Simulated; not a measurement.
# Optical spectrum of SnSe2, level by level

How far do the settings move the optical read-outs of SnSe2?

Program: an electronic-structure code. Level of theory: DFT, PBE, plane-wave PAW, default files, scalar-relativistic, independent-particle optical response without local fields. Results are calculated unless marked as measured.

## Step 1: The starting structure

The cell holds 3 atoms: 1 Sn and 2 Se. Its edges and angles: a = 3.811 Å, b = 3.811 Å, c = 29.911 Å, α = 90.0°, β = 90.0°, γ = 120.0°. It derives from SnSe2. One layer cut from layered SnSe2. Vacuum lies along c. The height across the vacuum is the one that the program set for its solve, not the one typed.

## Step 2: Relaxation

Spectra hang on bond lengths, so the cell is first brought to its minimum.

This step: DFT, PBE, plane-wave PAW, default files, scalar-relativistic, relaxation.

input.yaml reads:

```yaml
crystal:
  lattice:
    - [3.811, 0.0, 0.0]
    - [-1.9055, 3.30042281, 0.0]
    - [0.0, 0.0, 19.055728]
  atoms:
    - { symbol: Sn, position: [0.0, 0.0, 0.5] }
    - { symbol: Se, position: [0.33333333, 0.66666667, 0.41982127] }
    - { symbol: Se, position: [0.66666667, 0.33333333, 0.58017873] }
  periodic: [true, true, false]
kpoints:
  mp_grid: { grid: [8, 8, 1] }
scf:
  occupations: { method: fermi_dirac, width: 0.05 }
hamiltonian:
  xc: pbe
  pseudopotentials: { kind: paw }
output:
  forces: true
  stress: true
relax:
  f_tol: 0.02
  max_steps: 50
  cell: {}
```

Run with:

```
> dft run input.yaml --threads 4 --pin off --max-ram 8192MiB --backend cpu --events-out ev --progress --plain --runs-dir out
```

Numbers of over 12 decimals in the logs are rounded to 6 here.

The program printed:

```text
[...]
F+E_penalty+E_count = -16963.38420045 eV   max|allowed force component| = 1.297e-2 eV/Å   (the final SCF, on the basis selected at the relaxed cell)
  cell:  # Å, volume = 387.0753 Å³
    - [3.865571, 0.0, 0]
    - [-1.932785, 3.347682, 0]
    - [0, 0, 29.911456]
  atoms:
    - { symbol: Sn, position: [0, 0, 0.318536] }
    - { symbol: Se, position: [0.333333, 0.666667, 0.265135] }
    - { symbol: Se, position: [0.666667, 0.333333, 0.371937] }
[key lines of the parts left out:]
SCF converged after 7 iterations
Free energy (F): -16963.384200 eV
Fermi energy:    -5.623784 eV
P = ½ c Tr σ = 0.0425 N/m
```

It took 7.5 s on 4 threads of Arm Neoverse V2, shared host; peak memory 0.65 GiB.

With the open boundary the program solves in a cell lengthened to 29.9 Å along the normal; volumes below are of that cell.

Relaxation path:

```csv
step,energy less that of the first step (eV),largest force component (eV/Å),volume (Å³)
1,0.0000,0.8660,376.22
2,0.0436,1.0063,380.31
3,-0.0847,0.0932,385.85
4,-0.0859,0.0126,387.08
5*,-0.0863,0.0130,387.08
```

Relaxation steps marked * repeat the geometry before them on a plane-wave basis chosen anew for their cell, so energy and pressure can jump there. Relaxation step 2 was tried and not accepted.

The run keeps the 12 symmetry operations that it works with, so distortions that break them were not tested.

```
cell as run  before  after  change
      a (Å)   3.811  3.866  +1.4 %
      b (Å)   3.811  3.866  +1.4 %
```

The atoms that moved most (Å, along periodic axes as changes of fractional coordinates times the final cell, across vacuum about the mean position):

```
atom     dx     dy      dz  length
 Se2  0.000  0.000  -0.069   0.069
 Se3  0.000  0.000   0.069   0.069
```

Final coordinates:

```
Sn Se
1.0
     3.86557    0.00000    0.00000
    -1.93279    3.34768    0.00000
     0.00000    0.00000   29.91146
Sn Se
1 2
Direct
  0.00000 0.00000 0.31854
  0.33333 0.66667 0.26513
  0.66667 0.33333 0.37194
```

The relaxation ends with a largest force component of 0.013 eV/Å.

## Step 3: Spectrum

The spectrum is a sum over vertical transitions between filled and empty bands at the fixed density, so many empty bands are needed.

This step: DFT, PBE, plane-wave PAW, default files, scalar-relativistic, independent-particle optical response without local fields.

input.yaml reads:

```yaml
crystal:
  lattice:
    - [3.865570654, 0.0, 0.0]
    - [-1.932785327, 3.3476823865, 0.0]
    - [0.0, 0.0, 18.19]
  atoms:
    - { symbol: Sn, position: [0.0, 0.0, 0.5] }
    - { symbol: Se, position: [0.3333333333, 0.6666666667, 0.4121880472] }
    - { symbol: Se, position: [0.6666666667, 0.3333333333, 0.5878119528] }
kpoints:
  mp_grid: { grid: [8, 8, 1] }
scf:
  occupations: { method: fixed }
hamiltonian:
  xc: pbe
  pseudopotentials: { kind: paw }
output:
  optics:
    e_range: [0, 20]
    de: 0.05
    sigma: 0.1
    nscf_kmesh: { grid: [15, 15, 1] }
    bands: { spectra_wanted_up_to: 20 }
```

The program printed:

```text
[...]
Crystal: 3 atoms, lattice volume = 235.391 Å³
Basis set: ecut = 420 eV, 4621 PW (Γ)
Bands: 28, of which v1, the nominal top of the filled ones, is band 23 counted from 1 (22 counted from 0)
[...]
k-points: 10 of 64
[...]
SCF 1 converged in 9 iterations: F = -16963.384278 eV  dr2 = 7.44e-12
[...]
SCF converged after 9 iterations
Free energy (F): -16963.384278 eV
[...]
Fermi energy:    -1.433502 eV
[...]
(head of the table of spectra)
# eps_inf(xx yy zz) = 4.679928 4.679928 3.406254
# eps_inf_bands = all
# eps_inf_summed_bands(xx yy zz) = 4.659047 4.659047 3.385328
# eps_inf_completed(xx yy zz) = 4.679928 4.679928 3.406254
# k_sum = mesh_cells
# eps2_relative_error = 0.0005
# eps_inf_relative_error = 0.0039
# f_sum_n_eff(xx yy zz) = 21.034989 21.034989 20.986696 of n_electrons = 46.000000
# f_sum_n_eff_momentum_only(xx yy zz) = 17.109615 17.109615 17.022897
# n_bands = 96
# n_bands_set_by = photon_energy
# valid_up_to_ev = 26.398602
# evaluated_top_ev = 76.500000
# all_electron_strengths = true
# band_completion = completed
# lanczos_steps = 5
# wanted_up_to_ev = 20.000000
# change_inside_cells = 0.0003 (estimated)
```

Run time: 31 s. Hardware: 4 threads; peak memory 1.4 GiB; 2 min of CPU time.

Numbers from this step:

* static polarisability along x: 5.327 Å
* onset (0.5 % absorbance, or the direct gap if higher): 1.359 eV
* strongest absorbance peak: 4.444 eV
* peak absorbance: 24.20 %
* least direct gap on the mesh: 1.116 eV
* bands summed: 96
* spectra valid up to: 26.40 eV
* program's estimate of the k-sum error in Im epsilon: 0.05 %
* electrons in the f-sum: 21.03

The absorbance of the free sheet, E ∥ x or y has structure finer than the step of the table below, so its rows give means over 0.5 eV, whole bins alone (the curve runs from 0 to 20 eV). Peaks (eV: height): 3.30: 21.6, 4.45: 24.2, 5.65: 17.1, 6.05: 17.2, 8.40: 13.1.

Absorbance of the free sheet, E ∥ x or y against photon energy; means over each step:

| photon energy (eV) | absorbance of the free sheet, E ∥ x or y (%) |
| --- | --- |
| 0.5 | 0 |
| 1.0 | 0.0661 |
| 1.5 | 0.889 |
| 2.0 | 3.29 |
| 2.5 | 5.35 |
| 3.0 | 12.6 |
| 3.5 | 14.4 |
| 4.0 | 13.0 |
| 4.5 | 19.7 |
| 5.0 | 14.6 |
| 5.5 | 13.6 |
| 6.0 | 14.8 |
| 6.5 | 9.50 |
| 7.0 | 5.85 |
| 7.5 | 4.93 |
| 8.0 | 8.83 |
| 8.5 | 12.0 |
| 9.0 | 8.14 |
| 9.5 | 6.57 |
| 10.0 | 4.72 |
| 10.5 | 4.36 |
| 11.0 | 5.91 |
| 11.5 | 5.06 |
| 12.0 | 4.21 |
| 12.5 | 4.05 |
| 13.0 | 3.62 |
| 13.5 | 3.71 |
| 14.0 | 2.91 |
| 14.5 | 2.61 |
| 15.0 | 2.62 |
| 15.5 | 2.00 |
| 16.0 | 1.60 |
| 16.5 | 1.64 |
| 17.0 | 2.09 |
| 17.5 | 1.57 |
| 18.0 | 1.52 |
| 18.5 | 1.30 |
| 19.0 | 1.16 |
| 19.5 | 1.42 |

## Step 4: Functional r2SCAN

r2SCAN is a meta-GGA; through the kinetic-energy density it tends to open gaps somewhat over a GGA.

This step: DFT, r2SCAN, plane-wave PAW, default files, scalar-relativistic, independent-particle optical response without local fields.

input.yaml: that of step 3 with these lines changed.

```diff
@@ -14,3 +14,3 @@
 hamiltonian:
-  xc: pbe
+  xc: r2scan
   pseudopotentials: { kind: paw }
```

The program printed:

```text
[...]
Crystal: 3 atoms, lattice volume = 235.391 Å³
Basis set: ecut = 500 eV, 5917 PW (Γ), exchange–correlation on 120×120×540 points (64 copies of the dense FFT grid, shifted against one another)
Bands: 28, of which v1, the nominal top of the filled ones, is band 23 counted from 1 (22 counted from 0)
[...]
k-points: 10 of 64
[...]
SCF 1 converged in 9 iterations: F = -16996.102568 eV  dr2 = 9.74e-12
[...]
SCF converged after 9 iterations
Free energy (F): -16996.102568 eV
[...]
Fermi energy:    -1.750335 eV
[...]
(head of the table of spectra)
# eps_inf(xx yy zz) = 4.048602 4.048602 3.124031
# eps_inf_bands = all
# eps_inf_summed_bands(xx yy zz) = 4.027848 4.027848 3.103269
# eps_inf_completed(xx yy zz) = 4.048602 4.048602 3.124031
# k_sum = mesh_cells
# eps2_relative_error = 0.0005
# eps_inf_relative_error = 0.0040
# f_sum_n_eff(xx yy zz) = 21.873524 21.873524 21.811465 of n_electrons = 46.000000
# f_sum_n_eff_momentum_only(xx yy zz) = 16.169831 16.169831 16.089384
# n_bands = 95
# n_bands_set_by = photon_energy
# valid_up_to_ev = 27.150030
# evaluated_top_ev = 78.000000
# all_electron_strengths = true
# band_completion = completed
# lanczos_steps = 5
# wanted_up_to_ev = 20.000000
# change_inside_cells = 0.0003 (estimated)
```

Wall time 62 s (4 threads); peak memory 1.6 GiB; 4 min of CPU time.

This step gave:

| Quantity | Value |
| --- | --- |
| static polarisability along x | 4.413 Å |
| onset (0.5 % absorbance, or the direct gap if higher) | 1.699 eV |
| strongest absorbance peak | 4.961 eV |
| peak absorbance | 25.86 % |
| least direct gap on the mesh | 1.395 eV |
| bands summed | 95 |
| spectra valid up to | 27.15 eV |
| electrons in the f-sum | 21.87 |

The absorbance of the free sheet has structure finer than the step of the table below, so its rows give means over 0.5 eV, whole bins alone (the curve runs from 0 to 20 eV). Peaks (eV: height): base run 3.30: 21.6, 4.45: 24.2, 5.65: 17.1, 6.05: 17.2, 8.40: 13.1; functional r2SCAN 3.65: 20.6, 4.95: 25.8, 6.20: 17.0, 6.55: 17.7, 8.85: 13.0.

The runs together. The absorbance of the free sheet by photon energy; means over each step:

```
photon energy (eV)  base run (%)  functional r2SCAN (%)
               0.5             0                      0
               1.0        0.0661                 1.2e-4
               1.5         0.889                  0.238
               2.0          3.29                   1.18
               2.5          5.35                   4.03
               3.0          12.6                   5.98
               3.5          14.4                   16.0
               4.0          13.0                   11.2
               4.5          19.7                   12.6
               5.0          14.6                   20.9
               5.5          13.6                   15.0
               6.0          14.8                   13.4
               6.5          9.50                   15.4
               7.0          5.85                   10.1
               7.5          4.93                   5.70
               8.0          8.83                   5.13
               8.5          12.0                   7.58
               9.0          8.14                   12.2
               9.5          6.57                   8.95
              10.0          4.72                   7.35
              10.5          4.36                   5.39
              11.0          5.91                   4.37
              11.5          5.06                   5.62
              12.0          4.21                   5.56
              12.5          4.05                   4.80
              13.0          3.62                   4.41
              13.5          3.71                   4.08
              14.0          2.91                   4.01
              14.5          2.61                   3.25
              15.0          2.62                   2.88
              15.5          2.00                   2.75
              16.0          1.60                   2.62
              16.5          1.64                   1.89
              17.0          2.09                   1.71
              17.5          1.57                   1.81
              18.0          1.52                   2.16
              18.5          1.30                   1.59
              19.0          1.16                   1.54
              19.5          1.42                   1.37
```

The static polarisability goes from 5.33 to 4.41 Å, the least direct gap goes from 1.12 to 1.39 eV, the onset goes from 1.36 to 1.70 eV and the strongest peak goes from 4.44 to 4.96 eV, at 2.0 times the base run's time.

## Step 5: Line width, 0.3 eV

Only the lines' width or shape changes, not the transitions.

This step: DFT, PBE, plane-wave PAW, default files, scalar-relativistic, independent-particle optical response without local fields.

input.yaml: that of step 4 with these lines changed.

```diff
@@ -14,3 +14,3 @@
 hamiltonian:
-  xc: r2scan
+  xc: pbe
   pseudopotentials: { kind: paw }
@@ -20,3 +20,3 @@
     de: 0.05
-    sigma: 0.1
+    sigma: 0.3
     nscf_kmesh: { grid: [15, 15, 1] }
```

The program printed:

```text
[...]
Crystal: 3 atoms, lattice volume = 235.391 Å³
Basis set: ecut = 420 eV, 4621 PW (Γ)
Bands: 28, of which v1, the nominal top of the filled ones, is band 23 counted from 1 (22 counted from 0)
[...]
k-points: 10 of 64
[...]
SCF 1 converged in 9 iterations: F = -16963.384278 eV  dr2 = 7.44e-12
[...]
SCF converged after 9 iterations
Free energy (F): -16963.384278 eV
[...]
Fermi energy:    -1.433502 eV
[...]
(head of the table of spectra)
# eps_inf(xx yy zz) = 4.694828 4.694828 3.410699
# eps_inf_bands = all
# eps_inf_summed_bands(xx yy zz) = 4.675019 4.675019 3.390878
# eps_inf_completed(xx yy zz) = 4.694828 4.694828 3.410699
# k_sum = mesh_cells
# eps2_relative_error = 0.0006
# eps_inf_relative_error = 0.0038
# f_sum_n_eff(xx yy zz) = 21.427939 21.427939 21.417749 of n_electrons = 46.000000
# f_sum_n_eff_momentum_only(xx yy zz) = 17.211829 17.211829 17.130052
# n_bands = 100
# n_bands_set_by = photon_energy
# valid_up_to_ev = 27.045535
# evaluated_top_ev = 78.200000
# all_electron_strengths = true
# band_completion = completed
# lanczos_steps = 5
# wanted_up_to_ev = 20.000000
# change_inside_cells = 0.0003 (estimated)
```

Elapsed: 27 s, on 4 threads; peak memory 1.4 GiB.

Read-outs, printed or worked out from the files:

```
static polarisability along x                         : 5.348 Å
onset (0.5 % absorbance, or the direct gap if higher) : 1.340 eV
strongest absorbance peak                             : 4.511 eV
peak absorbance                                       : 19.19 %
least direct gap on the mesh                          : 1.116 eV
bands summed                                          : 100
spectra valid up to                                   : 27.05 eV
program's estimate of the k-sum error in Im epsilon   : 0.06 %
electrons in the f-sum                                : 21.43
```

The absorbance of the free sheet has structure finer than the step of the table below, so its rows give means over 0.5 eV, whole bins alone (the curve runs from 0 to 20 eV). Peaks (eV: height): base run 3.30: 21.6, 4.45: 24.2, 5.65: 17.1, 6.05: 17.2, 8.40: 13.1; line width, 0.3 eV 3.30: 16.5, 4.50: 19.2, 8.40: 12.0.

The runs together. The absorbance of the free sheet by photon energy; means over each step:

```csv
photon energy (eV),base run (%),"line width, 0.3 eV (%)"
0.5,0,9.8e-4
1.0,0.0661,0.110
1.5,0.889,0.943
2.0,3.29,3.21
2.5,5.35,5.66
3.0,12.6,12.4
3.5,14.4,14.7
4.0,13.0,13.9
4.5,19.7,18.4
5.0,14.6,15.0
5.5,13.6,13.8
6.0,14.8,14.7
6.5,9.50,9.91
7.0,5.85,5.98
7.5,4.93,5.33
8.0,8.83,8.81
8.5,12.0,11.4
9.0,8.14,8.47
9.5,6.57,6.56
10.0,4.72,4.83
10.5,4.36,4.60
11.0,5.91,5.69
11.5,5.06,5.05
12.0,4.21,4.26
12.5,4.05,4.01
13.0,3.62,3.73
13.5,3.71,3.59
14.0,2.91,2.93
14.5,2.61,2.65
15.0,2.62,2.56
15.5,2.00,2.04
16.0,1.60,1.64
16.5,1.64,1.69
17.0,2.09,1.97
17.5,1.57,1.64
18.0,1.52,1.49
18.5,1.30,1.30
19.0,1.16,1.21
19.5,1.42,1.38
```

The static polarisability goes from 5.33 to 5.35 Å, the least direct gap stays at 1.12 eV, the onset goes from 1.36 to 1.34 eV and the strongest peak goes from 4.44 to 4.51 eV, at about the same cost.

## Step 6: The ladder

Times are for 4 threads of Arm Neoverse V2, shared host. The series side by side:

```csv
no.,run,static polarisability along x (Å),"onset (0.5 % absorbance, or the direct gap if higher) (eV)",least direct gap on the mesh (eV),strongest absorbance peak (eV),time,memory (GiB)
1,spectrum,5.327,1.359,1.116,4.444,31 s,1.4
2,functional r2SCAN,4.413,1.699,1.395,4.961,62 s,1.6
3,"line width, 0.3 eV",5.348,1.340,1.116,4.511,27 s,1.4
```

## Step 7: What came out

| Item | Value |
| --- | --- |
| static polarisability along x | 5.33 Å |
| onset (0.5 % absorbance, or the direct gap if higher) | 1.36 eV |
| strongest absorbance peak | 4.44 eV |
| peak absorbance | 24.2 % |

The static polarisability moves most in “functional r2SCAN” (-17 %). It changes by under 1 % in “line width, 0.3 eV”. In the base run the highest peak of the absorbance is 24.2 % of normally incident light, at 4.44 eV (E ∥ x, up to 20 eV). Across the runs of step 6 the static polarisability along x runs from 4.41 Å (functional r2SCAN) to 5.35 Å (line width, 0.3 eV), while the wall time spans a factor of 2.3. Excitons and phonon-assisted transitions are missing, and so are local fields; PBE gaps are as a rule too small, which pulls the onset down and the polarisability up. In the base run ε includes the program's bounded estimate of what the bands above those summed add. Spin-orbit coupling is left out although heavy atoms are present. In the base run the cell is 18.2 Å high, and the in-plane polarisability is (ε − 1) times that height over 4π; a run in another cell uses its own height.

[Logs are printed without paths, hosts, clocks, repeated set-up lines and the standing remarks that a program may print on its own settings, such as how far it seeks lower states.]

[Hosts, paths, dates, database ids (printed as entryN), source tags and the programs' standing remarks are cut or masked in the printed files.]
